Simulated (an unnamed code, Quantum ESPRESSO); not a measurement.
# AgI (F-43m): Raman and infrared activity

Wanted: vibrational spectra of AgI (F-43m) from linear and non-linear response.

Main program and level: Quantum ESPRESSO 8.0 development, patched; DFT LDA, scalar-relativistic, plane waves, PseudoDojo norm-conserving pseudopotentials.

The database entry behind the starting cell differs from later determinations by our own check (about 0.3 % short), so it need not match the best structure at ambient conditions.

## (1) The starting structure

The structure is cubic, space group F-43m (No. 216). The conventional cell has a = 6.473 Å, b = 6.473 Å, c = 6.473 Å, α = 90.00°, β = 90.00°, γ = 90.00°. Ag has 4 I at 2.80 Å nearest. I has 4 Ag at 2.80 Å nearest. Farther neighbours and most contacts between anions are not listed.

## (2) A probe with smearing

Before anything dear is run, a loose run with smearing shows whether this is a metal and how far the cell is from rest.

File probe.in:

```
&control
   calculation = 'scf'
   prefix = 'x'
   outdir = './tmp'
   pseudo_dir = './pseudo'
   tprnfor = .true.
   tstress = .true.
   verbosity = 'high'
/
&system
   ibrav = 2
   celldm(1) = 12.2321972
   nat = 2
   ntyp = 2
   ecutwfc = 78.0
   occupations = 'smearing'
   smearing = 'gaussian'
   degauss = 0.01
/
&electrons
   conv_thr = 1.0d-07
   mixing_beta = 0.7
   electron_maxstep = 100
/
ATOMIC_SPECIES
 Ag    107.8682  Ag.upf
 I     126.9045  I.upf
ATOMIC_POSITIONS crystal
 Ag     0.000000000   0.000000000   0.000000000
 I      0.250000000   0.250000000   0.250000000
K_POINTS automatic
 6 6 6 0 0 0
```

Started as:

```sh
OMP_NUM_THREADS=1 mpirun -n 4 pw.x -nk 4 -in probe.in > probe.out
```

The program printed:

```text
[banners, grids, parts of the stress and lines that vanish by symmetry left out]
Program PWSCF v.8.0dev
     bravais-lattice index     =            2
     lattice parameter (alat)  =      12.2322  a.u.
[...]
kinetic-energy cutoff     =      78.0000  Ry
     charge density cutoff     =     312.0000  Ry
     scf convergence threshold =      1.0E-07
[...]
Exchange-correlation= SLA-PW-NOGX-NOGC
                           (   1   4   0   0   0   0   0)
[...]
24 Sym. Ops. (no inversion) found
[...]
(     0          1          0      )
                  (     0          0          1      )
[...]
(  0.0000000  1.0000000  0.0000000 )
                  (  0.0000000  0.0000000  1.0000000 )
[...]
(     1          0         -1      )
                  (     0          0         -1      )
[...]
(  0.0000000  1.0000000  0.0000000 )
[...]
(    -1          0          1      )
                  (    -1          0          0      )
[...]
(  0.0000000  0.0000000  1.0000000 )
                  (  0.0000000 -1.0000000  0.0000000 )
[...]
number of k points=    16  Gaussian smearing, width (Ry)=  0.0100
[...]
End of self-consistent calculation
[...]
the Fermi energy is     5.9862 ev
!    total energy              =    -336.02193028 Ry
[...]
convergence has been achieved in   6 iterations
[...]
atom    1 type  1   force =     0.00000000    0.00000000   -0.00000000
     atom    2 type  2   force =     0.00000000   -0.00000000    0.00000000
[...]
Total force =     0.000000     Total SCF correction =     0.000000
[...]
total   stress  (Ry/bohr**3)                   (kbar)     P=      -20.58
[...]
XML data file, charge density, pseudopotentials, collected wavefunctions

   JOB DONE.
```

Run time: 5.1 s. Hardware: 4 MPI ranks of Arm Neoverse V2, shared host; 20 s of CPU time.

Read from the output:

* volume per atom: 33.90 Å³
* pressure: -2.058 GPa
* gap on the k-mesh: 1.052 eV

A gap of 1.1 eV opens on this mesh, so the crystal is taken as an insulator; the start stands at -2.1 GPa.

## (3) Relaxation

Frequencies change by per cents with a per cent of volume, so the structure is first brought to rest at this level of theory.

File relax.in:

```
&control
   calculation = 'vc-relax'
   prefix = 'x'
   outdir = './tmp'
   pseudo_dir = './pseudo'
   tprnfor = .true.
   tstress = .true.
   forc_conv_thr = 2.0d-05
   etot_conv_thr = 1.0d-07
   nstep = 40
/
&system
   ibrav = 2
   celldm(1) = 12.2321972
   nat = 2
   ntyp = 2
   ecutwfc = 78.0
   occupations = 'fixed'
   nbnd = 15
/
&electrons
   conv_thr = 1.0d-11
   mixing_beta = 0.7
   electron_maxstep = 100
/
&ions
/
&cell
   press_conv_thr = 0.2
/
ATOMIC_SPECIES
 Ag    107.8682  Ag.upf
 I     126.9045  I.upf
ATOMIC_POSITIONS crystal
 Ag     0.000000000   0.000000000   0.000000000
 I      0.250000000   0.250000000   0.250000000
K_POINTS automatic
 6 6 6 0 0 0
```

Started as:

```sh
OMP_NUM_THREADS=1 mpirun -n 4 pw.x -nk 4 -in relax.in > relax.out
```

The program printed:

```text
[banners, grids, parts of the stress and lines that vanish by symmetry left out]
[banner, memory and clock lines left out]
Program PWSCF v.8.0dev

[...]
kinetic-energy cutoff     =      78.0000  Ry
     charge density cutoff     =     312.0000  Ry
     scf convergence threshold =      1.0E-11
[...]
energy convergence thresh.=      1.0E-07
     force convergence thresh. =      2.0E-05
     press convergence thresh. =      2.0E-01
     Exchange-correlation= SLA-PW-NOGX-NOGC
                           (   1   4   0   0   0   0   0)
[...]
24 Sym. Ops. (no inversion) found
[...]
number of k points=    16
[...]
End of self-consistent calculation
[...]
highest occupied, lowest unoccupied level (ev):     5.4494    6.5015
!    total energy              =    -336.02193031 Ry
[...]
convergence has been achieved in  10 iterations
[...]
atom    1 type  1   force =     0.00000000    0.00000000    0.00000000
     atom    2 type  2   force =     0.00000000   -0.00000000    0.00000000
     Total force =     0.000000     Total SCF correction =     0.000000
[...]
total   stress  (Ry/bohr**3)                   (kbar)     P=      -21.09
[...]
number of bfgs steps    =   0
[...]
CELL_PARAMETERS (alat= 12.23219720)
[...]
ATOMIC_POSITIONS (crystal)
Ag               0.0000000000        0.0000000000        0.0000000000
I                0.2500000000        0.2500000000        0.2500000000
[...]
New effective cutoffs (rho, wfc):  313.32   78.54
[...]
End of self-consistent calculation
[...]
highest occupied, lowest unoccupied level (ev):     5.5994    6.6515
!    total energy              =    -336.02257332 Ry
[...]
convergence has been achieved in   6 iterations
[...]
atom    1 type  1   force =    -0.00000000    0.00000000   -0.00000000
     atom    2 type  2   force =    -0.00000000    0.00000000   -0.00000000
     Total force =     0.000000     Total SCF correction =     0.000000
[...]
total   stress  (Ry/bohr**3)                   (kbar)     P=      -17.46
[...]
number of bfgs steps    =   1
[...]
WARNING: bfgs curvature condition failed, Theta= 0.973
[...]
CELL_PARAMETERS (alat= 12.23219720)
[...]
ATOMIC_POSITIONS (crystal)
Ag               0.0000000000       -0.0000000000        0.0000000000
I                0.2500000000        0.2500000000        0.2500000000
[...]
New effective cutoffs (rho, wfc):  316.72   79.40
[...]
End of self-consistent calculation
[...]
highest occupied, lowest unoccupied level (ev):     5.8288    6.8813
!    total energy              =    -336.02329641 Ry
[...]
convergence has been achieved in   7 iterations
[...]
atom    1 type  1   force =    -0.00000000   -0.00000000    0.00000000
     atom    2 type  2   force =     0.00000000    0.00000000   -0.00000000
     Total force =     0.000000     Total SCF correction =     0.000000
[...]
total   stress  (Ry/bohr**3)                   (kbar)     P=      -11.64
[...]
number of bfgs steps    =   2
[...]
CELL_PARAMETERS (alat= 12.23219720)
[...]
ATOMIC_POSITIONS (crystal)
[...]
New effective cutoffs (rho, wfc):  321.94   80.71
[...]
End of self-consistent calculation
[...]
highest occupied, lowest unoccupied level (ev):     6.1831    7.2369
!    total energy              =    -336.02380288 Ry
[...]
convergence has been achieved in   8 iterations
[...]
atom    1 type  1   force =     0.00000000   -0.00000000   -0.00000000
     atom    2 type  2   force =    -0.00000000   -0.00000000    0.00000000
     Total force =     0.000000     Total SCF correction =     0.000000
[...]
total   stress  (Ry/bohr**3)                   (kbar)     P=       -1.95
[...]
number of bfgs steps    =   3
[...]
CELL_PARAMETERS (alat= 12.23219720)
[...]
ATOMIC_POSITIONS (crystal)
[...]
New effective cutoffs (rho, wfc):  322.99   80.97
[...]
End of self-consistent calculation
[...]
highest occupied, lowest unoccupied level (ev):     6.2545    7.3086
!    total energy              =    -336.02381613 Ry
[...]
convergence has been achieved in   7 iterations
[...]
atom    1 type  1   force =     0.00000000   -0.00000000    0.00000000
     atom    2 type  2   force =    -0.00000000   -0.00000000    0.00000000
     Total force =     0.000000     Total SCF correction =     0.000000
[...]
total   stress  (Ry/bohr**3)                   (kbar)     P=        0.11
[...]
number of bfgs steps    =   4
[...]
CELL_PARAMETERS (alat= 12.23219720)
[...]
ATOMIC_POSITIONS (crystal)
[...]
New effective cutoffs (rho, wfc):  322.93   80.95
[...]
End of self-consistent calculation
[...]
highest occupied, lowest unoccupied level (ev):     6.2507    7.3048
!    total energy              =    -336.02381617 Ry
[...]
convergence has been achieved in   5 iterations
[...]
atom    1 type  1   force =     0.00000000    0.00000000    0.00000000
     atom    2 type  2   force =     0.00000000   -0.00000000    0.00000000
     Total force =     0.000000     Total SCF correction =     0.000000
[...]
total   stress  (Ry/bohr**3)                   (kbar)     P=       -0.00
[...]
bfgs converged in   6 scf cycles and   5 bfgs steps
[...]
End of BFGS Geometry Optimization
     Final enthalpy           =    -336.0238161726 Ry
     File ./tmp/x.bfgs deleted, as requested
[...]
CELL_PARAMETERS (alat= 12.23219720)
[...]
ATOMIC_POSITIONS (crystal)
Ag               0.0000000000        0.0000000000       -0.0000000000
I                0.2500000000        0.2500000000        0.2500000000
[...]
Final scf calculation at the relaxed structure.
[...]
kinetic-energy cutoff     =      78.0000  Ry
     charge density cutoff     =     312.0000  Ry
     scf convergence threshold =      1.0E-13
[...]
press convergence thresh. =      2.0E-01
     Exchange-correlation= SLA-PW-NOGX-NOGC
                           (   1   4   0   0   0   0   0)
[...]
24 Sym. Ops. (no inversion) found
[...]
number of k points=    16
[...]
End of self-consistent calculation
[...]
highest occupied, lowest unoccupied level (ev):     6.2506    7.3048
!    total energy              =    -336.02360981 Ry
[...]
convergence has been achieved in  11 iterations
[...]
atom    1 type  1   force =    -0.00000000    0.00000000    0.00000000
     atom    2 type  2   force =    -0.00000000    0.00000000   -0.00000000
     Total force =     0.000000     Total SCF correction =     0.000000
[...]
total   stress  (Ry/bohr**3)                   (kbar)     P=       -1.05
[...]
XML data file, charge density, pseudopotentials, collected wavefunctions
```

Elapsed: 32 s, on 4 MPI ranks; 2.1 min of CPU time.

The steps of the relaxation:

| step | energy less that of the first step (eV) | largest force (eV/Å) | pressure (GPa) | volume (Å³) |
| --- | --- | --- | --- | --- |
| 1 | 0.0000 | 0.0000 | -2.11 | 67.80 |
| 2 | -0.0087 | 0.0000 | -1.75 | 67.08 |
| 3 | -0.0186 | 0.0000 | -1.16 | 66.00 |
| 4 | -0.0255 | 0.0000 | -0.20 | 64.40 |
| 5 | -0.0257 | 0.0000 | 0.01 | 64.09 |
| 6 | -0.0257 | 0.0000 | 0.00 | 64.10 |
| 7 | -0.0229 | 0.0000 | -0.11 | 64.10 |

```csv
"conventional cell, symmetrised",before,after,change
a (Å),6.473,6.353,-1.9 %
b (Å),6.473,6.353,-1.9 %
c (Å),6.473,6.353,-1.9 %
volume (Å³/atom),33.90,32.05,-5.5 %
```

Final coordinates:

```cif
data_structure
_symmetry_space_group_name_H-M 'P 1'
_symmetry_Int_Tables_number 1
_cell_length_a 4.4923
_cell_length_b 4.4923
_cell_length_c 4.4923
_cell_angle_alpha 60.000
_cell_angle_beta 60.000
_cell_angle_gamma 60.000
_cell_volume 64.10
loop_
_atom_site_label
_atom_site_type_symbol
_atom_site_fract_x
_atom_site_fract_y
_atom_site_fract_z
_atom_site_occupancy
Ag1 Ag 0.00000 0.00000 0.00000 1
I2 I 0.25000 0.25000 0.25000 1
```

The last row of the table of steps is pw.x's closing run on a basis chosen anew for the final cell, so its energy can jump.

This step gave:

| Property | Result |
| --- | --- |
| volume per atom | 32.05 Å³ |
| pressure | -0.1050 GPa |
| gap on the k-mesh | 1.054 eV |

The volume changes by -5.5 % from the cell with which this run began.

## (4) Relaxation

A variable-cell run keeps the plane waves of its start, so its end shows a stress on a fresh basis; a second run from that cell removes it.

relax.in: that of step 3 with these lines changed.

```diff
@@ -13,3 +13,3 @@
    ibrav = 2
-   celldm(1) = 12.2321972
+   celldm(1) = 12.00552798
    nat = 2
```

The program printed:

```text
[banners, grids, parts of the stress and lines that vanish by symmetry left out]
[banner, memory and clock lines left out]
Program PWSCF v.8.0dev

[...]
kinetic-energy cutoff     =      78.0000  Ry
     charge density cutoff     =     312.0000  Ry
     scf convergence threshold =      1.0E-11
[...]
energy convergence thresh.=      1.0E-07
     force convergence thresh. =      2.0E-05
     press convergence thresh. =      2.0E-01
     Exchange-correlation= SLA-PW-NOGX-NOGC
                           (   1   4   0   0   0   0   0)
[...]
24 Sym. Ops. (no inversion) found
[...]
number of k points=    16
[...]
End of self-consistent calculation
[...]
highest occupied, lowest unoccupied level (ev):     6.2506    7.3048
!    total energy              =    -336.02360981 Ry
[...]
convergence has been achieved in  10 iterations
[...]
atom    1 type  1   force =     0.00000000    0.00000000    0.00000000
     atom    2 type  2   force =     0.00000000    0.00000000    0.00000000
     Total force =     0.000000     Total SCF correction =     0.000000
[...]
total   stress  (Ry/bohr**3)                   (kbar)     P=       -1.05
[...]
number of bfgs steps    =   0
[...]
CELL_PARAMETERS (alat= 12.00552798)
[...]
ATOMIC_POSITIONS (crystal)
Ag               0.0000000000        0.0000000000        0.0000000000
I                0.2500000000        0.2500000000        0.2500000000
[...]
New effective cutoffs (rho, wfc):  312.09   78.02
[...]
End of self-consistent calculation
[...]
highest occupied, lowest unoccupied level (ev):     6.2585    7.3128
!    total energy              =    -336.02361128 Ry
[...]
convergence has been achieved in   4 iterations
[...]
atom    1 type  1   force =    -0.00000000   -0.00000000    0.00000000
     atom    2 type  2   force =    -0.00000000   -0.00000000    0.00000000
     Total force =     0.000000     Total SCF correction =     0.000000
[...]
total   stress  (Ry/bohr**3)                   (kbar)     P=       -0.82
[...]
number of bfgs steps    =   1
[...]
CELL_PARAMETERS (alat= 12.00552798)
[...]
ATOMIC_POSITIONS (crystal)
Ag               0.0000000000        0.0000000000       -0.0000000000
I                0.2500000000        0.2500000000        0.2500000000
[...]
New effective cutoffs (rho, wfc):  312.25   78.06
[...]
End of self-consistent calculation
[...]
highest occupied, lowest unoccupied level (ev):     6.2704    7.3247
!    total energy              =    -336.02361279 Ry
[...]
convergence has been achieved in   6 iterations
[...]
atom    1 type  1   force =     0.00000000   -0.00000000    0.00000000
     atom    2 type  2   force =    -0.00000000    0.00000000   -0.00000000
     Total force =     0.000000     Total SCF correction =     0.000000
[...]
total   stress  (Ry/bohr**3)                   (kbar)     P=       -0.46
[...]
number of bfgs steps    =   2
[...]
CELL_PARAMETERS (alat= 12.00552798)
[...]
ATOMIC_POSITIONS (crystal)
[...]
New effective cutoffs (rho, wfc):  312.47   78.12
[...]
End of self-consistent calculation
[...]
highest occupied, lowest unoccupied level (ev):     6.2855    7.3399
!    total energy              =    -336.02361349 Ry
[...]
convergence has been achieved in   6 iterations
[...]
atom    1 type  1   force =    -0.00000000   -0.00000000    0.00000000
     atom    2 type  2   force =     0.00000000   -0.00000000   -0.00000000
     Total force =     0.000000     Total SCF correction =     0.000000
[...]
total   stress  (Ry/bohr**3)                   (kbar)     P=       -0.01
[...]
number of bfgs steps    =   3
[...]
small trust_radius: resetting bfgs history
[...]
CELL_PARAMETERS (alat= 12.00552798)
[...]
ATOMIC_POSITIONS (crystal)
[...]
New effective cutoffs (rho, wfc):  312.47   78.12
[...]
End of self-consistent calculation
[...]
highest occupied, lowest unoccupied level (ev):     6.2856    7.3399
!    total energy              =    -336.02361349 Ry
[...]
convergence has been achieved in   3 iterations
[...]
atom    1 type  1   force =    -0.00000000   -0.00000000   -0.00000000
     atom    2 type  2   force =     0.00000000    0.00000000    0.00000000
     Total force =     0.000000     Total SCF correction =     0.000000
[...]
total   stress  (Ry/bohr**3)                   (kbar)     P=       -0.00
[...]
bfgs converged in   5 scf cycles and   4 bfgs steps
[...]
End of BFGS Geometry Optimization
     Final enthalpy           =    -336.0236134948 Ry
     File ./tmp/x.bfgs deleted, as requested
[...]
CELL_PARAMETERS (alat= 12.00552798)
[...]
ATOMIC_POSITIONS (crystal)
Ag               0.0000000000       -0.0000000000       -0.0000000000
I                0.2500000000        0.2500000000        0.2500000000
[...]
Final scf calculation at the relaxed structure.
[...]
kinetic-energy cutoff     =      78.0000  Ry
     charge density cutoff     =     312.0000  Ry
     scf convergence threshold =      1.0E-13
[...]
press convergence thresh. =      2.0E-01
     Exchange-correlation= SLA-PW-NOGX-NOGC
                           (   1   4   0   0   0   0   0)
[...]
24 Sym. Ops. (no inversion) found
[...]
number of k points=    16
[...]
End of self-consistent calculation
[...]
highest occupied, lowest unoccupied level (ev):     6.2856    7.3399
!    total energy              =    -336.02360062 Ry
[...]
convergence has been achieved in  11 iterations
[...]
atom    1 type  1   force =    -0.00000000    0.00000000    0.00000000
     atom    2 type  2   force =     0.00000000   -0.00000000   -0.00000000
     Total force =     0.000000     Total SCF correction =     0.000000
[...]
total   stress  (Ry/bohr**3)                   (kbar)     P=       -0.07
[...]
XML data file, charge density, pseudopotentials, collected wavefunctions
```

The job ended after 21 s (4 MPI ranks).

Little changed from the start: no atom moved by 0.005 Å and no cell edge by 0.1 %.

The last row of the table of steps is pw.x's closing run on a basis chosen anew for the final cell, so its energy can jump.

This step gave:

```
volume per atom : 31.98 Å³
pressure        : -0.007000 GPa
```

The volume changes by -0.2 % from the cell with which this run began.

## (5) Ground state

The response is built on this ground state, so it is converged far tighter than an energy would need. With a gap, occupations are fixed, which also allows the response to an electric field.

File scf.in:

```
&control
   calculation = 'scf'
   prefix = 'x'
   outdir = './tmp'
   pseudo_dir = './pseudo'
   tprnfor = .true.
   tstress = .true.
/
&system
   ibrav = 2
   celldm(1) = 11.99605062
   nat = 2
   ntyp = 2
   ecutwfc = 78.0
   occupations = 'fixed'
   nbnd = 15
/
&electrons
   conv_thr = 1.0d-12
   mixing_beta = 0.7
   electron_maxstep = 100
/
ATOMIC_SPECIES
 Ag    107.8682  Ag.upf
 I     126.9045  I.upf
ATOMIC_POSITIONS crystal
 Ag     0.000000000   0.000000000   0.000000000
 I      0.250000000   0.250000000   0.250000000
K_POINTS automatic
 6 6 6 0 0 0
```

Started as:

```sh
OMP_NUM_THREADS=1 mpirun -n 4 pw.x -nk 4 -in scf.in > scf.out
```

The program printed:

```text
[banners, grids, parts of the stress and lines that vanish by symmetry left out]
[banner, memory and clock lines left out]
Program PWSCF v.8.0dev

[...]
kinetic-energy cutoff     =      78.0000  Ry
     charge density cutoff     =     312.0000  Ry
     scf convergence threshold =      1.0E-12
[...]
Exchange-correlation= SLA-PW-NOGX-NOGC
                           (   1   4   0   0   0   0   0)
[...]
24 Sym. Ops. (no inversion) found
[...]
number of k points=    16
[...]
End of self-consistent calculation
[...]
highest occupied, lowest unoccupied level (ev):     6.2856    7.3399
!    total energy              =    -336.02360062 Ry
[...]
convergence has been achieved in  10 iterations
[...]
atom    1 type  1   force =     0.00000000    0.00000000    0.00000000
     atom    2 type  2   force =     0.00000000    0.00000000    0.00000000
     Total force =     0.000000     Total SCF correction =     0.000000
[...]
total   stress  (Ry/bohr**3)                   (kbar)     P=       -0.07
[...]
XML data file, charge density, pseudopotentials, collected wavefunctions
```

Wall time 5.7 s (4 MPI ranks); 22 s of CPU time.

The cell stands at -0.0070 GPa, close enough for phonons.

(Continued in part 2 of 3.)

[Host names and launcher messages were left out of these logs when they were recorded.]

[Logs are printed without paths, hosts, clocks, repeated set-up lines and the standing remarks that a program may print on its own settings, such as how far it seeks lower states.]

[Hosts, paths, dates, database ids (printed as entryN), source tags and the programs' standing remarks are cut or masked in the printed files.]
